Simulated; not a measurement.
# Cd_Ca in CaO (Fm-3m), charge −1, part 2 of 2

How does the lattice of CaO (Fm-3m) respond to Cd_Ca at charge −1, and which states lie at the filling edge? The model is a cell of 54 host atoms with 1 Ca taken out and 1 Cd put in.

Plane-wave PAW DFT, r2SCAN; relaxation and single points of a defect supercell at fixed charge in a uniform background.

So far: The structure; Geometry, r2SCAN.

## Step 3: Single point on the relaxed structure

Level of this step: plane-wave PAW DFT, r2SCAN; single point of a charged defect supercell on the structure relaxed with r2SCAN; PAW set soft_1.

Defect states can disperse in a cell of this size, so the energy is taken again at a 2×2×2 shifted mesh, on the relaxed structure. This run also reports how far each state near the gap is spread, and the spin density at the nuclei.

The sampling is now a 2×2×2 shifted mesh.

File qm1_M1.point/input.yaml:

```yaml
crystal:
  checkpoint: "../qm1_M1.relax.run"
  host: checkpoint
total_charge: -1
basis:
  ecutwfc: 500
  xc_grid: 2
hamiltonian:
  xc: r2scan
  pseudopotentials: { kind: paw, paw: { folder: soft_1 } }
kpoints:
  mp_grid: { grid: [2, 2, 2], shift: [0.5, 0.5, 0.5] }
magnetization:
  spin_polarized: true
  initial_magnetization: 1
  spin_locking: { lock_magnetization: hard }
scf:
  occupations: { method: fermi_dirac, width: 0.01 }
  max_iter: 60
output:
  forces: true
  eigenvalues: true
  charged_corrections:
    epsilon: 3.85
    static_epsilon: 16.67
    defect_position: [0.666667, 0.666667, 0.333333]
  eigenstates: { localisation: true }
  populations: true
  efg: {}
  band_densities: [{ bands: [v1, v1] }, { bands: [c1, c1] }]
  write_density: true
  write_potential: true
  volumetric_format: npy
checkpoint:
  read: "../qm1_M1.relax.run"
  write: "../qm1_M1.point.run"
  compress: false
  write_wavefunctions: false
  write_every: 100000
```

On the command line:

```
dft run input.yaml --threads 4 --pin off --max-ram 15073MiB --backend cpu --events-out ev --progress --plain --runs-dir out
```

Numbers of over 12 decimals in the logs are rounded to 6 here.

The program printed:

```text
[...]
crystal.checkpoint: the structure is that of <dir>, a `relax` run, at its step 7: its result, under r2scan at a charge of -1 e; 54 atoms read, 0 with a starting moment; crystal.structure_sha256 for this input is
Cd: output.efg is read without spin–orbit coupling, which moves field gradients at and beside such atoms by some per cent and up to a factor of two; PAW files take it under magnetization.noncollinear and magnetization.spin_orbit
[...]
Crystal: 54 atoms, lattice volume = 744.345 Å³
Basis set: ecut = 500 eV, 18883 PW (Γ), exchange–correlation on 150×150×150 points (8 copies of the dense FFT grid, shifted against one another)
Bands: 276, of which v1, the nominal top of the filled ones, is band 222 counted from 1 (221 counted from 0)
Symmetry: 1 space group operations
[...]
k-points: 4 of 8 (time reversal used)
[...]
Stability of the state it starts from, as read at its close in the collinear treatment: not read, because the mixer in use, unlike msr1, does not test its closes by its own steps (another_mixer); its run was given moments
Starting moments: Σ|m| = 1 μB on 54 of 54 sites; this step starts from the density that it was given
[...]
SCF iter   9: F=-71071.446551 eV  HF=-71071.446551 eV  |F-HF|=4.51e-10  |Δ(HF+E_count)|=   9.76e-9  Δρ=6.02e-7 (↑6.02e-7 ↓5.98e-7)  dr2=7.20e-9  dr2_τ=1.58e-10  dr2_m=2.04e-10  M=1.000 μB ∫|m|=1.114 μB  ethr=8.32e-12  ⟨swp⟩=6.5  Hψ=10024  notcnv=0
SCF 1 converged in 9 iterations: F = -71071.446551 eV  dr2 = 7.20e-9
[...]
this state was not tested for a lower state beside it, because the mixer in use, unlike msr1, does not test its closes by its own steps (another_mixer; see scf.mixing.algorithm and scf.lower_state_search)
SCF converged after 9 iterations
Magnetization: 1.0000 μB (222.0000 up, 221.0000 down)
Absolute magnetization: 1.1239 μB (∫|ρ↑−ρ↓|, with the PAW one-centre terms)
[...]
Per-site moments (μB) at R_I (Å): [(0.0038018, 0.929741), (0.00077746, 0.987468), (7.647044121386817e-5, 0.987335), [... 51 left out ...]
Free energy (F): -71071.446551 eV
[...]
Internal energy: -71071.446551 eV  (E = F + TS)
E sigma→0 (E₀):  -71071.446551 eV
Fermi energy:    11.613007 (↑ 11.709997, ↓ 9.737609) eV
[...]
--- Forces (eV/Å), atoms counted from 1 ---
  atom   1  Ca     0.00134771    -0.00019962    -0.00827383
  atom   2  O     -0.00675555    -0.00747268     0.00081550
  [... 25 atoms left out ...]
  atom  28  O      0.00175002     0.00212780    -0.04887523
  [... 3 atoms left out ...]
  atom  32  O      0.00261397    -0.04860176     0.00449587
  atom  33  Ca     0.00092586     0.00609585     0.00696781
  atom  34  O      0.05045102    -0.00249521    -0.00097688
  atom  35  Ca    -0.01142587     0.00017352     0.01081670
  [... 8 atoms left out ...]
  atom  44  O     -0.04950906     0.00417539     0.00368872
  [... 1 atom left out ...]
  atom  46  O     -0.00480132     0.04749804    -0.00068148
  atom  47  Ca     0.00062827    -0.00720230     0.00892960
  [... 2 atoms left out ...]
  atom  50  O     -0.00290512    -0.00131921     0.04975929
  atom  51  Cd     0.00018444    -0.00390973     0.00048520
  [... 3 atoms left out ...]
  max |Σ_I F_I| component: 7.85e-2 eV/Å
--- PAW observables at the nuclei: V_zz in 10²¹ V/m², potentials from the cell's mean, atoms counted from 1 ---
  [... 54 lines on atoms farther from the defect left out ...]
  atom  28  O  V_zz =    +0.723340   η = 0.0030   by run symmetry: allowed
            electrostatic potential = -625.070816 V   contact ρ = 2156.043584 e/Å³   contact ρ_s (e/Å³): all electrons +0.908516, valence +1.003213
  [... 6 lines on atoms farther from the defect left out ...]
  atom  32  O  V_zz =    +0.724890   η = 0.0093   by run symmetry: allowed
[...]
atom  33  Ca V_zz =    -0.767783   η = 0.3227   by run symmetry: allowed
[...]
atom  34  O  V_zz =    +0.728979   η = 0.0089   by run symmetry: allowed
[...]
atom  35  Ca V_zz =    -0.759170   η = 0.3242   by run symmetry: allowed
[...]
atom  44  O  V_zz =    +0.725563   η = 0.0046   by run symmetry: allowed
[...]
atom  46  O  V_zz =    +0.724563   η = 0.0045   by run symmetry: allowed
[...]
atom  47  Ca V_zz =    -0.759916   η = 0.3366   by run symmetry: allowed
[...]
atom  50  O  V_zz =    +0.726379   η = 0.0030   by run symmetry: allowed
[...]
atom  51  Cd V_zz =    +0.012555   η = 0.8499   by run symmetry: allowed
[...]
--- Charged-cell corrections in eV (Makov–Payne, q = -1.000 e, ε = 3.850 of the electrons, 16.670 with the ions) ---
[...]
E_corr1          = +0.595995  (monopole, q²α_M/2εL)
  F Makov-Payne    = n/a  (the rows are of the electrons' constant alone; dft place-levels tells what screens the charge)
[...]
--- Band table (eV; the first three rows and the last of 8) ---
[...]
[... further k-points left out ...]
--- Löwdin populations: 54 sites ---
  site symbol       q [e]    m [muB]
     0     Ca      8.3367     0.0023
     1      O      7.3716     0.0012
  [... 25 atoms left out ...]
    27      O      7.3560     0.0641
  [... 3 atoms left out ...]
    31      O      7.3560     0.0640
    32     Ca      8.3497     0.0067
    33      O      7.3560     0.0641
    34     Ca      8.3497     0.0067
  [... 8 atoms left out ...]
    43      O      7.3560     0.0642
  [... 1 atom left out ...]
    45      O      7.3560     0.0643
    46     Ca      8.3498     0.0067
  [... 2 atoms left out ...]
    49      O      7.3561     0.0640
    50     Cd     19.1170     0.4962
  [... 3 atoms left out ...]
  spilling = 0.018035 (of n_electrons = 443.000000)
--- Band densities, each state counted as filled ---
  window                                       electrons  max residual (eV)  cut levels
  bands: [v1, v1]                    1.000000 + 1.000000             2.5e-4           0
  bands: [c1, c1]                    1.000000 + 1.000000             1.5e-4           0
```

Wall time 4.7 min (4 threads of Arm Neoverse V1, shared host); peak memory 5.5 GiB; 18 min of CPU time.

In the SCF lines HF is the Harris–Foulkes energy and dr2 the Hartree energy of the density residual, in eV; the loop may stop once dr2 is under the threshold and the program's other checks hold. Hψ counts applications of the Hamiltonian.

Under r2SCAN at a 2×2×2 shifted mesh the largest force component on this structure is 0.05 eV/Å.

States next to the filling edge at the first k-point, on the run's own zero (eigenstates.tsv). The participation number counts the atoms that a state is spread over, of 54; bands count from 0.

```csv
spin,band,energy (eV),occupation,participation,largest share on,share
down,215,7.212,1.00,20.7,O2,0.06
down,216,7.305,1.00,29.9,O32,0.04
down,217,7.381,1.00,24.2,O28,0.08
down,218,7.382,1.00,24.2,O32,0.09
down,219,7.585,1.00,11.4,O28,0.16
down,220,7.585,1.00,11.4,O32,0.17
down,221,11.882,0.00,6.7,Cd51,0.34
down,222,12.271,0.00,43.3,Ca5,0.04
down,223,12.332,0.00,42.9,Ca5,0.03
down,224,12.332,0.00,42.9,Ca5,0.03
down,225,12.817,0.00,41.8,Ca1,0.04
up,216,7.276,1.00,30.5,O22,0.04
up,217,7.277,1.00,15.8,O50,0.12
up,218,7.277,1.00,15.8,O46,0.15
up,219,7.476,1.00,24.5,O28,0.08
up,220,7.476,1.00,24.4,O32,0.08
up,221,11.265,1.00,6.0,Cd51,0.36
up,222,12.264,0.00,43.5,Ca5,0.04
up,223,12.328,0.00,43.0,Ca5,0.03
up,224,12.329,0.00,43.0,Ca5,0.03
up,225,12.797,0.00,41.5,Ca1,0.04
up,226,12.831,0.00,43.0,Ca7,0.04
```

Under r2SCAN at the first k-point of a 2×2×2 shifted mesh, the highest filled state is spin up, spread over 6 of 54 atoms, and the lowest empty one, 0.62 eV above it, is spin down, spread over 7 of 54 atoms.

Löwdin populations of the atoms near the centre, and their excess over far atoms of the same element, which can also hold differences between inequivalent host sites (the log counts sites from 0):

```csv
atom,distance from the centre (Å),electrons,excess
Cd51,0.01,19.117,-
O28,2.55,7.356,-0.016
O34,2.56,7.356,-0.016
O32,2.56,7.356,-0.016
O46,2.56,7.356,-0.016
O44,2.57,7.356,-0.016
O50,2.57,7.356,-0.016
Ca35,3.36,8.350,0.012
```

The largest moments in the atoms' spheres: Cd51 0.19, O46 0.07, O44 0.07, O28 0.07, O34 0.07, O50 0.07 μB.

Contact couplings A = (2/3) μ0 ge μB gN μN ρs / (2S h), for each element's most abundant magnetic isotope:

```csv
atom,isotope,distance from the centre (Å),contact spin density (e/Å³),A (MHz)
Cd51,111Cd,0.01,69.2,-9768.8
O46,17O,2.56,0.910,-81.8
O44,17O,2.57,0.909,-81.6
O28,17O,2.55,0.909,-81.6
O34,17O,2.56,0.908,-81.6
O50,17O,2.57,0.907,-81.5
O32,17O,2.56,0.907,-81.5
Ca11,43Ca,4.82,0.152,-6.8
Ca1,43Ca,4.83,0.151,-6.8
Ca7,43Ca,4.82,0.151,-6.8
```

Spin density in the ac plane at fractional y = 0.667, through the centre, with atoms of Ca and Cd within 0.45 Å of it.

Ten even steps from '_' (-1.02 × 1e-2 e/Å³) to '@' (7.88 × 1e-2 e/Å³), each cell a mean:
```
..........................................................
..........................................................
..........................................................
..........................................................
..........................................................
..........................................................
..........................................................
..........................................................
..........................................................
..........................................................
..........................................................
..............................::::::::::..................
............................::--==++====::................
............................::==++++==++++--::............
............................::==++::____--++==::..........
............................::--++::::@@::::++--::........
..............................::==++..----__++++::........
................................::==++--..::++++--........
..................................::--++++++++==--........
......................................::--------::........
............................................::............
..........................................................
..........................................................
..........................................................
```
Columns run along a (10.2 Å), rows up along c (10.2 Å). Atoms in or near the plane, at fractional coordinates: Ca at (0.00, 0.00), Ca at (0.00, 0.33), Ca at (0.00, 0.67), Ca at (0.33, 0.00), Ca at (0.34, 0.33), Ca at (0.34, 0.66), Ca at (0.67, 0.00), Cd at (0.67, 0.33), Ca at (0.67, 0.66).

Valence density in the ac plane at fractional y = 0.667, through the centre, with atoms of Ca and Cd within 0.45 Å of it. It is the smooth field of the valence electrons, not physical close to the nuclei.

Ten steps, logarithmic in the rise over the least value, from '_' (0 e/Å³) to '@' (23 e/Å³), each cell a mean:
```
****==..______..==**##**==..______::++****++--______..--**
==++==..________..--++++--..________::==++==::__________::
......______________..::..______________......____________
__________________________________________________________
__________________________________________________________
::____________::--::..__________..::--::..__________::----
++--..______..--++**++::________::==**++==..________--++**
##**--________--**####++::______..==**##**==..______::++##
##**++::______..==**##**==..______::++****++--______..--**
==++==::________..--++++--..________::==++==::__________--
..::..______________..::..____________..::::..____________
__________________________________________________________
__________________________________....____________________
::____________::----..__________::====--..__________::----
++--..______..--++**++--________--**%%##**::________--++**
##**--________--**####++::______::**@@@@@@**::______::++##
##**==..______..==**##**==..______--##@@@@##==..____..--**
==++==..________..--++++--..______..--++****--..______..--
..::..______________..::..____________..::::....__________
__________________________________________________________
__________________________________________________________
::__________..::----..__________..----::..__________::----
++--..______..==++**++::________::==****==::________--++**
##**--________--**####++::______..==**##**==..______::++##
```
Columns run along a (10.2 Å), rows up along c (10.2 Å). Atoms in or near the plane, at fractional coordinates: Ca at (0.00, 0.00), Ca at (0.00, 0.33), Ca at (0.00, 0.67), Ca at (0.33, 0.00), Ca at (0.34, 0.33), Ca at (0.34, 0.66), Ca at (0.67, 0.00), Cd at (0.67, 0.33), Ca at (0.67, 0.66).

Electrostatic potential energy in the ac plane at fractional y = 0.667, through the centre, with atoms of Ca and Cd within 0.45 Å of it. With pseudopotentials it is smooth inside the atoms' cores, unlike the true potential.

Values in eV, 13 rows by 16 columns, each cell a mean:
```
-41 -14   8  10  -4 -38 -29   3  10   4 -26 -38  -4  10   8 -15
  5   5   9  11  10   6   3   7  11  11   8   4   6  10  11   9
  9  11  11   8   5   7  11  11   9   6   6  10  11  10   7   5
-23   5  11   4 -24 -32  -2  10   8 -13 -35 -11   9  10  -3 -35
-52 -15   8   8 -15 -51 -33   4  10  -4 -45 -45  -2  10   4 -31
 -7  -3   8  11   9  -4  -8   5  11  10   1 -10   1  10  11   6
 10  10  11  10   9   9  10  11  11   9  10  10  10  10   9   9
 -6   9  11   5 -14 -14   5  11   8  -7 -10   1  11  10  -1 -19
-50  -8   9   7 -24 -55 -26   6  10  -7 -23 -19   1  10  -1 -44
-24 -10   8  11   5 -18 -20   3  11   8  -6 -13  -3  10  10  -3
  8   8  10  11  10   9   8   9  10  11  10   8   9  11  11  10
  4  11  11   6  -3   1   9  11   8  -1  -4   7  11  10   2  -5
-40  -1  10   5 -31 -48 -13   9   8 -15 -51 -29   5  10  -4 -46
```
Columns run along a (10.2 Å; values clipped at the 3rd and 97th percentile), rows up along c (10.2 Å). Atoms in or near the plane, at fractional coordinates: Ca at (0.00, 0.00), Ca at (0.00, 0.33), Ca at (0.00, 0.67), Ca at (0.33, 0.00), Ca at (0.34, 0.33), Ca at (0.34, 0.66), Ca at (0.67, 0.00), Cd at (0.67, 0.33), Ca at (0.67, 0.66).

From the caveats of place-levels on the r2SCAN run of this state at a 2×2×2 shifted mesh, each cut to its opening words:

- charge −1 (1 μB): its alignment with the host at atomic sites is doubtful: the cell is too small to show whether the defect's potential has decayed: take a larger one
- charge −1 (1 μB): flagged: stability check not made

## Step 4: Summary of results

```yaml
charge: −1
total_moment: 1.00 μB, locked in the input
energy_gained_in_the_first_finished_relaxation_of_this_state_as_set_up: 1.00 eV, from the randomly displaced start
largest_displacement_from_the_ideal_sites: 0.16 Å
neighbours_of_cd51: O 2.56, O 2.56, O 2.56, O 2.56, O 2.56, O 2.56 Å
move_of_cd51_off_its_site: 0.00 Å
highest_filled_state_at_the_first_k_point: spin up, spread over 6 of 54 atoms
lowest_empty_state_at_the_first_k_point: 0.62 eV above it, spin down, spread over 7 of 54 atoms
largest_moment_in_an_atom_s_sphere: 0.19 μB on Cd51
largest_contact_hyperfine_coupling: -9769 MHz (111Cd, Cd51)
```

In words: At charge −1 the cell relaxes by 1.00 eV from its start (a figure that depends in part on that start) in its first finished relaxation; after the last one (r2SCAN) atoms stand up to 0.16 Å from the ideal sites; at the first k-point the highest filled state is spread over 6 of 54 atoms and the lowest empty one lies 0.62 eV above it. place-levels (r2SCAN) holds charge −1 at 1 μB, and puts (0/−1) at 4.40 eV above the valence top, with a gap of 4.20 eV. The energy fell by 1.004 eV from the randomly displaced start; against the sites as typed, O28 ends farthest off, by 0.16 Å, once the mean shift is taken out. Against a neutral run at the same places, place-levels reads the difference in charge as narrow (1.21 Å where it is widest against the cell, wide from 1.44 Å); the carrier so read can be that of either run. Keep in mind: r2SCAN makes the gap too small and tends to spread out bound carriers; spin–orbit coupling, which can matter with heavy atoms, is left out.

[Logs are printed without paths, hosts, clocks, repeated set-up lines and the standing remarks that a program may print on its own settings, such as how far it seeks lower states.]

[Hosts, paths, dates, database ids (printed as entryN), source tags and the programs' standing remarks are cut or masked in the printed files.]

[A defect's name tells the site on which it was built; relaxed atoms can leave that site.]

[For some hosts the program warned that the k-mesh of the response run may be too coarse for force constants and the static dielectric constant; such warnings are not shown here.]
